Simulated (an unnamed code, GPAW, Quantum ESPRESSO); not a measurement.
# Bands by layer and vacuum level of the (100) face of bcc Be (8-atom slab), part 2 of 3

Aim: the bands that angle-resolved photoemission would see on the (100) face of bcc Be (8-atom slab), and the vacuum level.

unnamed code, Quantum ESPRESSO 7.5 and GPAW 26.7.0; DFT, PBEsol, plane-wave PAW, default files, scalar-relativistic (the session's first sound run).

So far, work function, upper face (eV): step 2 (relaxation) 3.35.

## 3. Layer-resolved bands, DOS and potential (continued)

Table of broadened DOS, unweighted empty DOS by E, zero at the Fermi level:

```csv
E (eV),"broadened DOS, unweighted empty DOS (states/eV/cell)"
-0.925,1.9e-4
-0.825,8.5e-4
-0.725,0.00324
-0.625,0.0108
-0.525,0.0316
-0.425,0.0815
-0.325,0.186
-0.225,0.376
-0.125,0.682
-0.025,1.11
0.075,1.65
0.175,2.25
0.275,2.82
0.375,3.30
0.475,3.65
0.575,3.82
0.675,3.83
0.775,3.70
0.875,3.46
0.975,3.13
1.075,2.75
1.175,2.35
1.275,1.98
1.375,1.70
```

The spectra weight each projected shell by its atomic cross section (Dirac–Hartree–Slater) and angular factor, for unpolarised light with the analyser at 90° from the beam. Broadening, on top of any smearing of the DOS itself: a Gaussian of 0.6 eV and a Lorentzian of 0.05 eV plus 0.08 times the binding energy (full widths), Fermi edge at 77 K. Each atom is damped by exp[−depth/(λ cos θ)], θ = 45° from the normal, λ from the universal curve. Curves are cut 10 eV under the photon energy, above any shell that the free atom's threshold puts out of reach, or at the lower edge of the window: 11.2 eV at 21.2 eV, 13.7 eV at 150 eV, 13.7 eV at 1253.6 eV, 13.7 eV at 1486.7 eV and 13.7 eV at 5414.7 eV. A star in tables and legends marks shells that hold the states left over by the projection (38.3 % of the filled ones), a stand-in for orbitals that the files don't project on. Dipole terms alone, which is rough above 3 keV; no background, satellites or final-state effects.

How the area divides among the shells (%):

```csv
shell,21.2 eV,150 eV,1253.6 eV,1486.7 eV,5414.7 eV
Be 2s,72.6,96.6,99.6,99.7,99.9
Be 2p*,27.4,3.4,0.4,0.3,0.1
```

Cross sections used, in Mb an electron:

```csv
shell,21.2 eV,150 eV,1253.6 eV,1486.7 eV,5414.7 eV
Be 2s,0.70,0.021,7.6e-5,4.6e-5,8.1e-7
Be 2p*,0.45,0.0015,6.6e-7,3.4e-7,1.7e-9
```

Regions along c: top from 12.4 to 19.2 Å, middle from 9.3 to 12.4 Å.

States with weight above 0.08 nearest the zero at M of the zone, within the window kept, -7.9 to 2.2 eV (levels that the program groups as degenerate share a row):

```csv
E (eV),"weight, total","weight, top","weight, middle"
-4.78,2.00,0.47,1.05
-3.87,2.00,0.88,0.25
-2.37,2.00,0.67,0.66
-0.28,2.00,0.69,0.61
0.54,2.00,0.72,0.56
0.62,2.00,0.55,0.90
0.72,2.00,0.46,1.08
```

States with weight above 0.08 nearest the zero at Γ of the zone, within the window kept, -7.9 to 2.2 eV (levels that the program groups as degenerate share a row):

```csv
E (eV),"weight, total","weight, top","weight, middle"
-6.11,1.00,0.40,0.20
-4.07,1.00,0.38,0.24
-2.01,1.00,0.40,0.21
0.10,1.00,0.43,0.14
2.11,1.00,0.33,0.26
```

States with weight above 0.08 nearest the zero at X of the zone, within the window kept, -7.9 to 2.2 eV (levels that the program groups as degenerate share a row):

```csv
E (eV),"weight, total","weight, top","weight, middle"
-7.39,2.00,0.45,1.09
-6.73,2.00,0.86,0.29
-5.77,2.00,0.55,0.91
-4.31,2.00,0.88,0.25
0.35,2.00,0.91,0.18
2.07,2.00,0.56,0.87
```

The largest force component on a free atom is 0.057 eV/Å, a little over the usual target of 0.03 eV/Å. The work function differs by 0.04 eV from that of the relaxation's coarser mesh, a measure of the mesh error. At the Fermi level the DOS is 0.86 states/eV a cell.

## 4. The same cell in Quantum ESPRESSO

This step: DFT, PBEsol, plane waves, ultrasoft GBRV pseudopotentials, scalar-relativistic (Quantum ESPRESSO 7.5).

The main run's cell is run in Quantum ESPRESSO, with other potentials, to see which digits hang on the program.

Input file scf.in:

```
&control
  calculation = 'scf'
  prefix = 'pes'
  outdir = './tmp'
  pseudo_dir = './pp'
  tprnfor = .true.
/
&system
  ibrav = 0
  nat = 8
  ntyp = 1
  ecutwfc = 40.0
  ecutrho = 200.0
  occupations = 'smearing'
  nbnd = 24
  smearing = 'fd'
  degauss = 0.00367
/
&electrons
  conv_thr = 8e-09
  mixing_beta = 0.3
  electron_maxstep = 120
  mixing_mode = 'local-TF'
/
ATOMIC_SPECIES
Be 9.0122 be_pbesol_v1.4.uspp.F.UPF
CELL_PARAMETERS angstrom
 2.506241903 0.000000000 0.000000000
 0.000000000 2.506241903 0.000000000
 0.000000000 0.000000000 21.771846659
ATOMIC_POSITIONS crystal
Be 1.000000000 1.000000000 0.698204799
Be 0.500000000 0.500000000 0.643667900
Be 1.000000000 1.000000000 0.586067632
Be 0.500000000 0.500000000 0.528778472
Be 1.000000000 1.000000000 0.471221528
Be 0.500000000 0.500000000 0.413932368
Be 1.000000000 1.000000000 0.356332100
Be 0.500000000 0.500000000 0.301795201
K_POINTS automatic
14 14 1 0 0 0
```

Run with:

```
$ OMP_NUM_THREADS=1 mpirun -n 8 pw.x -nk 8 -in scf.in > scf.out
```

This step gave:

| Property | Result |
| --- | --- |
| free energy | -3056.2367 eV |
| Fermi energy | 2.662 eV |

## 5. Quantum ESPRESSO: planar potential

pp.x writes the bare plus Hartree potential and average.x takes its planar mean, whose flat part in the vacuum is the vacuum level.

Input file pp.in:

```
&inputpp
  prefix = 'pes'
  outdir = './tmp'
  filplot = 'v.dat'
  plot_num = 11
/
```

Input file average.in:

```
1
v.dat
1.0
400
3
3.779
```

Run with:

```
$ OMP_NUM_THREADS=1 pp.x -in pp.in > pp.out
$ OMP_NUM_THREADS=1 average.x < average.in > average.out
```

This step gave:

| Property | Result |
| --- | --- |
| work function, upper face | 3.312 eV |
| work function, lower face | 3.312 eV |

The planar mean, electrostatic potential oscillates, so the rows of the table below give means over windows of 1.25 Å about each position, cut where the curve ends. Its maxima inside the range that stand out by 2 % of the span (Å: eV): 7.2: -6.40, 8.4: -5.87, 9.6: -5.93, 10.9: -5.87, 12.1: -5.93, 13.4: -5.87, 14.6: -6.40. Its minima: 6.9: -7.03, 7.5: -6.98, 8.8: -7.00, 10.0: -6.98, 11.8: -6.98, 13.0: -7.00, 14.3: -6.98, 14.9: -7.03.

From the Fermi level. The planar mean, electrostatic potential by z; means over each step:

```csv
z (Å),"planar mean, electrostatic potential (eV)"
0.62,3.31
1.88,3.31
3.12,3.30
4.38,3.10
5.62,-0.275
6.88,-6.62
8.12,-6.59
9.38,-6.66
10.62,-6.62
11.88,-6.65
13.12,-6.63
14.38,-6.77
15.62,-3.81
16.88,2.59
18.12,3.28
19.38,3.31
20.62,3.31
```

## 6. Projected DOS and spectra

projwfc.x splits the states by atom and shell, which the spectra need, since each shell has its own cross section.

Input file projwfc.in:

```
&projwfc
  prefix = 'pes'
  outdir = './tmp'
  filpdos = 'pes'
  ngauss = 0
  degauss = 0.01102
  DeltaE = 0.05
  Emin = -27.34
  Emax = 14.66
/
```

Run with:

```
$ OMP_NUM_THREADS=1 mpirun -n 8 projwfc.x -in projwfc.in > projwfc.out
```

This step gave:

* share of occupied states in no projected shell: 0.005 of the occupied states in the window
* DOS at the Fermi level: 0.8472 states/eV/cell

Maxima picked by a test of local sharpness, so broad peaks and shoulders can be missing; peaks within 0.45 eV of a curve's cut are left out. Valence peaks, by row:

```csv
photon energy (eV),binding energy (eV),height (% of the maximum within 13 eV),main shell,its share (%)
21.2,7.352,62.72,Be 2p,67.11
21.2,6.552,67.34,Be 2p,70.88
21.2,5.352,85.71,Be 2p,76.93
21.2,3.752,100,Be 2p,85.72
21.2,1.752,60.5,Be 2p,92.3
21.2,0.8517,32.96,Be 2p,94.46
21.2,0.2017,32.73,Be 2p,94.7
60,7.402,82.26,Be 2s,64.68
60,6.602,83.96,Be 2s,60.62
60,5.402,98.13,Be 2s,53.7
60,3.752,100,Be 2p,62.1
60,1.752,53.92,Be 2p,76.55
60,0.8517,26.43,Be 2p,82.45
60,0.2017,27.2,Be 2p,82.56
100,7.402,88.79,Be 2s,74.97
100,6.602,88.76,Be 2s,71.55
100,5.402,100,Be 2s,65.23
100,3.802,93.74,Be 2s,50.47
100,1.752,46.33,Be 2p,66.55
100,0.8517,22.44,Be 2p,74.01
100,0.1517,22.82,Be 2p,72.41
1487,9.402,86.36,Be 2s,98.08
1487,7.452,99.41,Be 2s,97.23
1487,6.652,94.72,Be 2s,96.72
1487,5.852,100,Be 2s,96.14
1487,4.502,73.69,Be 2s,93.62
1487,4.052,73.72,Be 2s,92.8
1487,1.802,25.38,Be 2s,85.82
1487,0.8517,10.61,Be 2s,80.62
1487,0.0517,11.11,Be 2s,86.63
5415,9.402,87.48,Be 2s,99.44
5415,7.452,100,Be 2s,99.18
5415,6.652,94.9,Be 2s,99.03
5415,5.852,99.7,Be 2s,98.85
5415,4.552,72.08,Be 2s,98.09
5415,4.102,71.7,Be 2s,97.83
5415,1.802,23.36,Be 2s,95.44
5415,0.8517,9.39,Be 2s,93.51
5415,0.0517,10.28,Be 2s,95.72
```

Spectra as before, but with a recipe of its own (widths, and in some runs the light), which changes peak heights and what is resolved: Gaussian 0.15 eV, Lorentzian 0.05 eV plus 0.08 times the binding energy, unpolarised light, analyser at 45°, emission 0° from the normal, Fermi edge at 300 K; some photon energies differ too.

## 7. Quantum ESPRESSO: bands

The bands are solved at chosen points on the fixed potential, and their plane-wave coefficients give each state's share by layer.

bands.in, as its differences from scf.in of step 4:

```diff
@@ -1,3 +1,3 @@
 &control
-  calculation = 'scf'
+  calculation = 'bands'
   prefix = 'pes'
@@ -5,3 +5,3 @@
   pseudo_dir = './pp'
-  tprnfor = .true.
+  verbosity = 'high'
 /
@@ -23,2 +23,3 @@
   mixing_mode = 'local-TF'
+  diago_full_acc = .true.
 /
@@ -39,3 +40,12 @@
 Be 0.500000000 0.500000000 0.301795201
-K_POINTS automatic
-14 14 1 0 0 0
+K_POINTS crystal
+48
+ 0.50000000 0.50000000 0.00000000 1
+ 0.47500000 0.47500000 0.00000000 1
+ 0.45000000 0.45000000 0.00000000 1
+ 0.42500000 0.42500000 0.00000000 1
+ 0.40000000 0.40000000 0.00000000 1
+ 0.37500000 0.37500000 0.00000000 1
+ ! [... 40 more points ...]
+ 0.50000000 0.42857143 0.00000000 1
+ 0.50000000 0.46428571 0.00000000 1
```

Run with:

```
$ OMP_NUM_THREADS=1 mpirun -n 8 pw.x -nk 8 -in bands.in > bands.out
```

A(k,E), total over k along the path and E. Zero: Fermi level.

Ten even steps from '0' (0.04 eV⁻¹) to '9' (6.70 eV⁻¹), each cell a mean:
```
111001000111111100122332112511
120001011100000200001000001531
443232222100000120000000123484
954431113200000023222223321149
333212111011111101222221000013
322112210000000100000000000013
111021130000000000000000000021
010121111000000000000000000110
011212100110001120000000000200
222111200001110011000000002102
311121110000000002000000012023
011212001000000002100000021220
112211001100000111300001311211
322210100011111100231123112123
223110100000000000223321021221
321100010000000001111001222333
111101001000000010022113223320
001100000110001100022332233200
001110100001111000112112332000
000101010000000001013343320000
000111001000000010012333200000
000010100100000100101321000000
```
Columns: k along the path (Å⁻¹) from 0 to 4.28; rows upwards: E (eV) from -7.7 to 2.13.

Peaks of A(k,E) at the labelled points: for each region the eleven nearest the zero at most, each over 6 % of that point's highest, and the highest may be left out; weight and spread sum the levels within three half widths or 0.3 eV, so near peaks share levels. Peaks of the spectral function, the first 40 of 48 rows:

```csv
point,weight on,E (eV),A (1/eV),weight near the peak,rms spread of levels (eV)
M,total,-4.78,3.375,2,0
M,total,-3.88,3.418,2,0
M,total,-2.36,3.33,2,0
M,total,-0.28,3.695,2,0
M,total,0.62,8.75,6,0.071
M,top,-4.78,0.816,0.463,0
M,top,-3.88,1.443,0.867,0
M,top,-2.36,1.114,0.668,0
M,top,-0.28,1.237,0.681,0
M,top,0.6,2.501,1.7,0.07
M,middle,-4.78,1.743,1.073,0
M,middle,-3.88,0.532,0.265,0
M,middle,-2.36,1.102,0.664,0
M,middle,-0.28,1.222,0.638,0
M,middle,0.64,3.804,2.601,0.067
Γ,total,-6.12,1.612,1,0
Γ,total,-4.06,1.626,1,0
Γ,total,-2.02,1.63,1,0
Γ,total,0.1,1.638,1,0
Γ,total,2.12,1.688,1,0
Γ,top,-6.12,0.64,0.398,0
Γ,top,-4.06,0.614,0.377,0
Γ,top,-2.02,0.632,0.388,0
Γ,top,0.1,0.695,0.427,0
Γ,top,2.1,0.537,0.322,0
Γ,middle,-6.12,0.33,0.205,0
Γ,middle,-4.06,0.397,0.245,0
Γ,middle,-2.02,0.362,0.223,0
Γ,middle,0.1,0.235,0.142,0
Γ,middle,2.1,0.426,0.263,0
X,total,-7.38,3.519,2,0
X,total,-6.74,3.611,2,0
X,total,-5.78,3.422,2,0
X,total,-4.32,3.284,2,0
X,total,0.36,3.24,2,0
X,total,2.06,3.227,2,0
X,top,-7.38,0.814,0.427,0
X,top,-6.74,1.431,0.834,0
X,top,-5.78,0.946,0.537,0
X,top,-4.32,1.403,0.862,0
```

Levels are drawn here with a half width of 0.2 eV, so heights of A(k,E) don't compare between steps with other widths.

## 8. The same cell in GPAW

This step: DFT, PBEsol, PAW datasets of GPAW, plane waves, scalar-relativistic (GPAW 26.7.0).

GPAW, with its own PAW datasets and plane waves, is a further check on the main run's cell.

Input file run.py:

```python
import json
import numpy as np
from ase import Atoms
from ase.parallel import paropen
from gpaw import GPAW, PW, FermiDirac, Mixer, MixerDif, setup_paths

setup_paths.insert(0, '.')
atoms = Atoms(['Be', 'Be', 'Be', 'Be', 'Be', 'Be', 'Be', 'Be'],
              cell=[[2.506242, 0.0, 0.0], [0.0, 2.506242, 0.0], [0.0, 0.0, 21.771847]],
              scaled_positions=[[1.0, 1.0, 0.698205], [0.5, 0.5, 0.643668], [1.0, 1.0, 0.586068], [0.5, 0.5, 0.528778], [1.0, 1.0, 0.471222], [0.5, 0.5, 0.413932], [1.0, 1.0, 0.356332], [0.5, 0.5, 0.301795]],
              pbc=(True, True, True))
params = dict(mode=PW(420),
              xc='PBEsol',
              kpts={'size': (14, 14, 1), 'gamma': True},
              occupations=FermiDirac(0.05),
              nbands=-8,
              maxiter=200,
              txt='gs.txt',
              mixer=Mixer(0.05, 8, 80))
atoms.calc = calc = GPAW(**params)
atoms.get_potential_energy()
ef = calc.get_fermi_level()
nk, ns = len(calc.get_ibz_k_points()), calc.get_number_of_spins()
out = dict(free=atoms.get_potential_energy(force_consistent=True), ef=ef, nel=calc.get_number_of_electrons(), cell=atoms.cell[:], frac=atoms.get_scaled_positions(wrap=False),
           eig=[[calc.get_eigenvalues(k, s) for k in range(nk)] for s in range(ns)], forces=atoms.get_forces(apply_constraint=False))
out['v'] = calc.get_electrostatic_potential().mean(axis=(0, 1))
out['site_potential'] = calc.get_atomic_electrostatic_potentials()
dos = calc.dos(shift_fermi_level=False)
e = ef + np.arange(-30, 12, 0.05)
out['e'], out['dos'] = e - ef, dos.raw_dos(e, width=0.15)
kpts = [[0.5, 0.5, 0.0], [0.475, 0.475, 0.0], [0.45, 0.45, 0.0], [0.425, 0.425, 0.0], ..., [0.5, 0.464286, 0.0]]  # list cut here
bands = calc.fixed_density(kpts=kpts, symmetry='off', txt='bands.txt', convergence={'bands': -2})
out['band_e'] = [[bands.get_eigenvalues(k, s) for k in range(len(kpts))] for s in range(ns)]
bands.write('bands.gpw', mode='all')
with paropen('out.json', 'w') as f:
    json.dump(out, f, default=lambda a: a.tolist())
```

Run with:

```
$ gpaw-setup -f PBEsol Be > setup.log
$ OMP_NUM_THREADS=1 mpirun -n 8 gpaw python run.py > run.log
```

Numbers from this step:

| Item | Value |
| --- | --- |
| free energy | -29.58 eV |
| Fermi energy | 2.078 eV |
| work function, upper face | 3.313 eV |
| work function, lower face | 3.313 eV |
| DOS at the Fermi level | 0.782 states/eV/cell |

A(k,E), total over k along the path and E. Zero: Fermi level.

Ten even steps from '0' (0.0 eV⁻¹) to '9' (6.0 eV⁻¹), each cell a mean:
```
000113221345343220000000011000
002100344221111211100000002000
001000102321112013222112345100
011001010111112100222332112500
130011111100000200000000001741
864442234100000131101011343399
744321111121112113343443100016
432212211000110100000000000013
211121230000000010000000000032
010121212100000000000000000220
012202200121112220000000000200
322122200001110001000000003013
111122010000000002000000021131
012321001100000122300000220310
432210100121112100231013203124
233110110000100000223431032231
431101011000000001120001323334
011101001100000110032134233410
001110100121112100123421334000
001110010000000001103244331000
000211011000000011012434300000
000010101100000110112431000000
```
Columns: k along the path (Å⁻¹) from 0 to 4.28; rows upwards: E (eV) from -7.7 to 3.7.

Peaks of A(k,E) at the labelled points: for each region the eleven nearest the zero at most, each over 6 % of that point's highest, and the highest may be left out; weight and spread sum the levels within three half widths or 0.3 eV, so near peaks share levels. Peaks of the spectral function, the first 40 of 52 rows:

```csv
point,weight on,E (eV),A (1/eV),weight near the peak,rms spread of levels (eV)
M,total,-4.78,4.387,2,0
M,total,-3.88,4.415,2,0
M,total,-2.36,4.345,2,0
M,total,-0.28,4.623,2,0
M,total,0.62,10.68,6,0.072
M,top,-4.78,1.095,0.488,0
M,top,-3.88,1.925,0.886,0
M,top,-2.36,1.457,0.67,0
M,top,-0.28,1.621,0.709,0
M,top,0.6,3.17,1.766,0.072
M,middle,-4.78,2.197,1.024,0
M,middle,-3.88,0.564,0.228,0
M,middle,-2.36,1.431,0.661,0
M,middle,-0.28,1.38,0.581,0
M,middle,0.66,4.455,2.468,0.069
Γ,total,-6.12,2.135,1,0
Γ,total,-4.06,2.144,1,0
Γ,total,-2.02,2.144,1,0
Γ,total,0.1,2.157,1,0
Γ,total,2.12,2.191,1,0
Γ,total,3.28,2.581,2,0.155
Γ,total,3.56,2.567,2,0.155
Γ,top,-6.12,0.858,0.402,0
Γ,top,-4.06,0.814,0.38,0
Γ,top,-2.02,0.846,0.395,0
Γ,top,0.1,0.917,0.427,0
Γ,top,2.12,0.703,0.323,0
Γ,top,3.58,0.751,0.456,0.14
Γ,middle,-6.12,0.419,0.196,0
Γ,middle,-4.06,0.514,0.24,0
Γ,middle,-2.02,0.448,0.209,0
Γ,middle,0.1,0.306,0.141,0
Γ,middle,2.12,0.547,0.255,0
Γ,middle,3.26,0.198,0.103,0.115
X,total,-7.38,4.492,2,0
X,total,-6.74,4.568,2,0
X,total,-5.76,4.411,2,0
X,total,-4.32,4.313,2,0
X,total,0.36,4.283,2,0
X,total,2.06,4.269,2,0
```

The planar mean, electrostatic potential oscillates, so the rows of the table below give means over windows of 1.24 Å about each position, cut where the curve ends. Its maxima inside the range that stand out by 2 % of the span (Å: eV): 7.2: -6.23, 8.4: -5.77, 9.6: -5.82, 10.9: -5.77, 12.1: -5.82, 13.4: -5.77, 14.6: -6.23. Its minima: 6.6: -10.7, 7.8: -10.9, 9.0: -11.0, 10.3: -11.0, 11.5: -11.0, 12.8: -11.0, 14.0: -10.9, 15.1: -10.7.

From the Fermi level. Planar mean, electrostatic potential against z; means over each step:

```csv
z (Å),"planar mean, electrostatic potential (eV)"
0.62,3.31
1.86,3.31
3.10,3.30
4.34,3.12
5.58,0.00718
6.82,-8.16
8.06,-8.15
9.30,-8.22
10.54,-8.19
11.78,-8.22
13.02,-8.20
14.26,-8.36
15.50,-6.11
16.74,2.33
17.98,3.26
19.22,3.31
20.46,3.31
```

The DOS has structure finer than the step of the table below, so its rows give means over 0.5 eV, whole bins alone (the curve runs from -13.1 to 2 eV). Peaks (eV: height): -7.30: 1.82, -6.70: 2.02, -5.40: 2.82, -4.50: 2.6, -3.70: 2.85, -3.00: 2.05, 0.60: 4.75.

DOS against E, zero at the Fermi level; means over each step:

```csv
E (eV),DOS (states/eV/cell)
-12.5,0
-12.0,0.0642
-11.5,0.347
-11.0,0.583
-10.5,0.712
-10.0,0.706
-9.5,1.21
-9.0,1.00
-8.5,1.13
-8.0,1.26
-7.5,1.64
-7.0,1.32
-6.5,1.65
-6.0,1.84
-5.5,2.22
-5.0,1.79
-4.5,2.10
-4.0,2.50
-3.5,2.44
-3.0,1.78
-2.5,1.79
-2.0,1.28
-1.5,1.13
-1.0,0.654
-0.5,0.459
0.0,1.39
0.5,4.10
1.0,3.16
1.5,1.13
```

Levels are drawn here with a half width of 0.15 eV, so heights of A(k,E) don't compare between steps with other widths.

(Part 2 of 3 ends here.)

[Logs are printed without paths, hosts, clocks, repeated set-up lines and the standing remarks that a program may print on its own settings, such as how far it seeks lower states.]

[Hosts, paths, dates, database ids (printed as entryN), source tags and the programs' standing remarks are cut or masked in the printed files.]

[Maps of the electrostatic potential energy from the unnamed code leave out the sawtooth potential of an applied field or a dipole correction, so their vacuum need not be flat; work functions include it.]
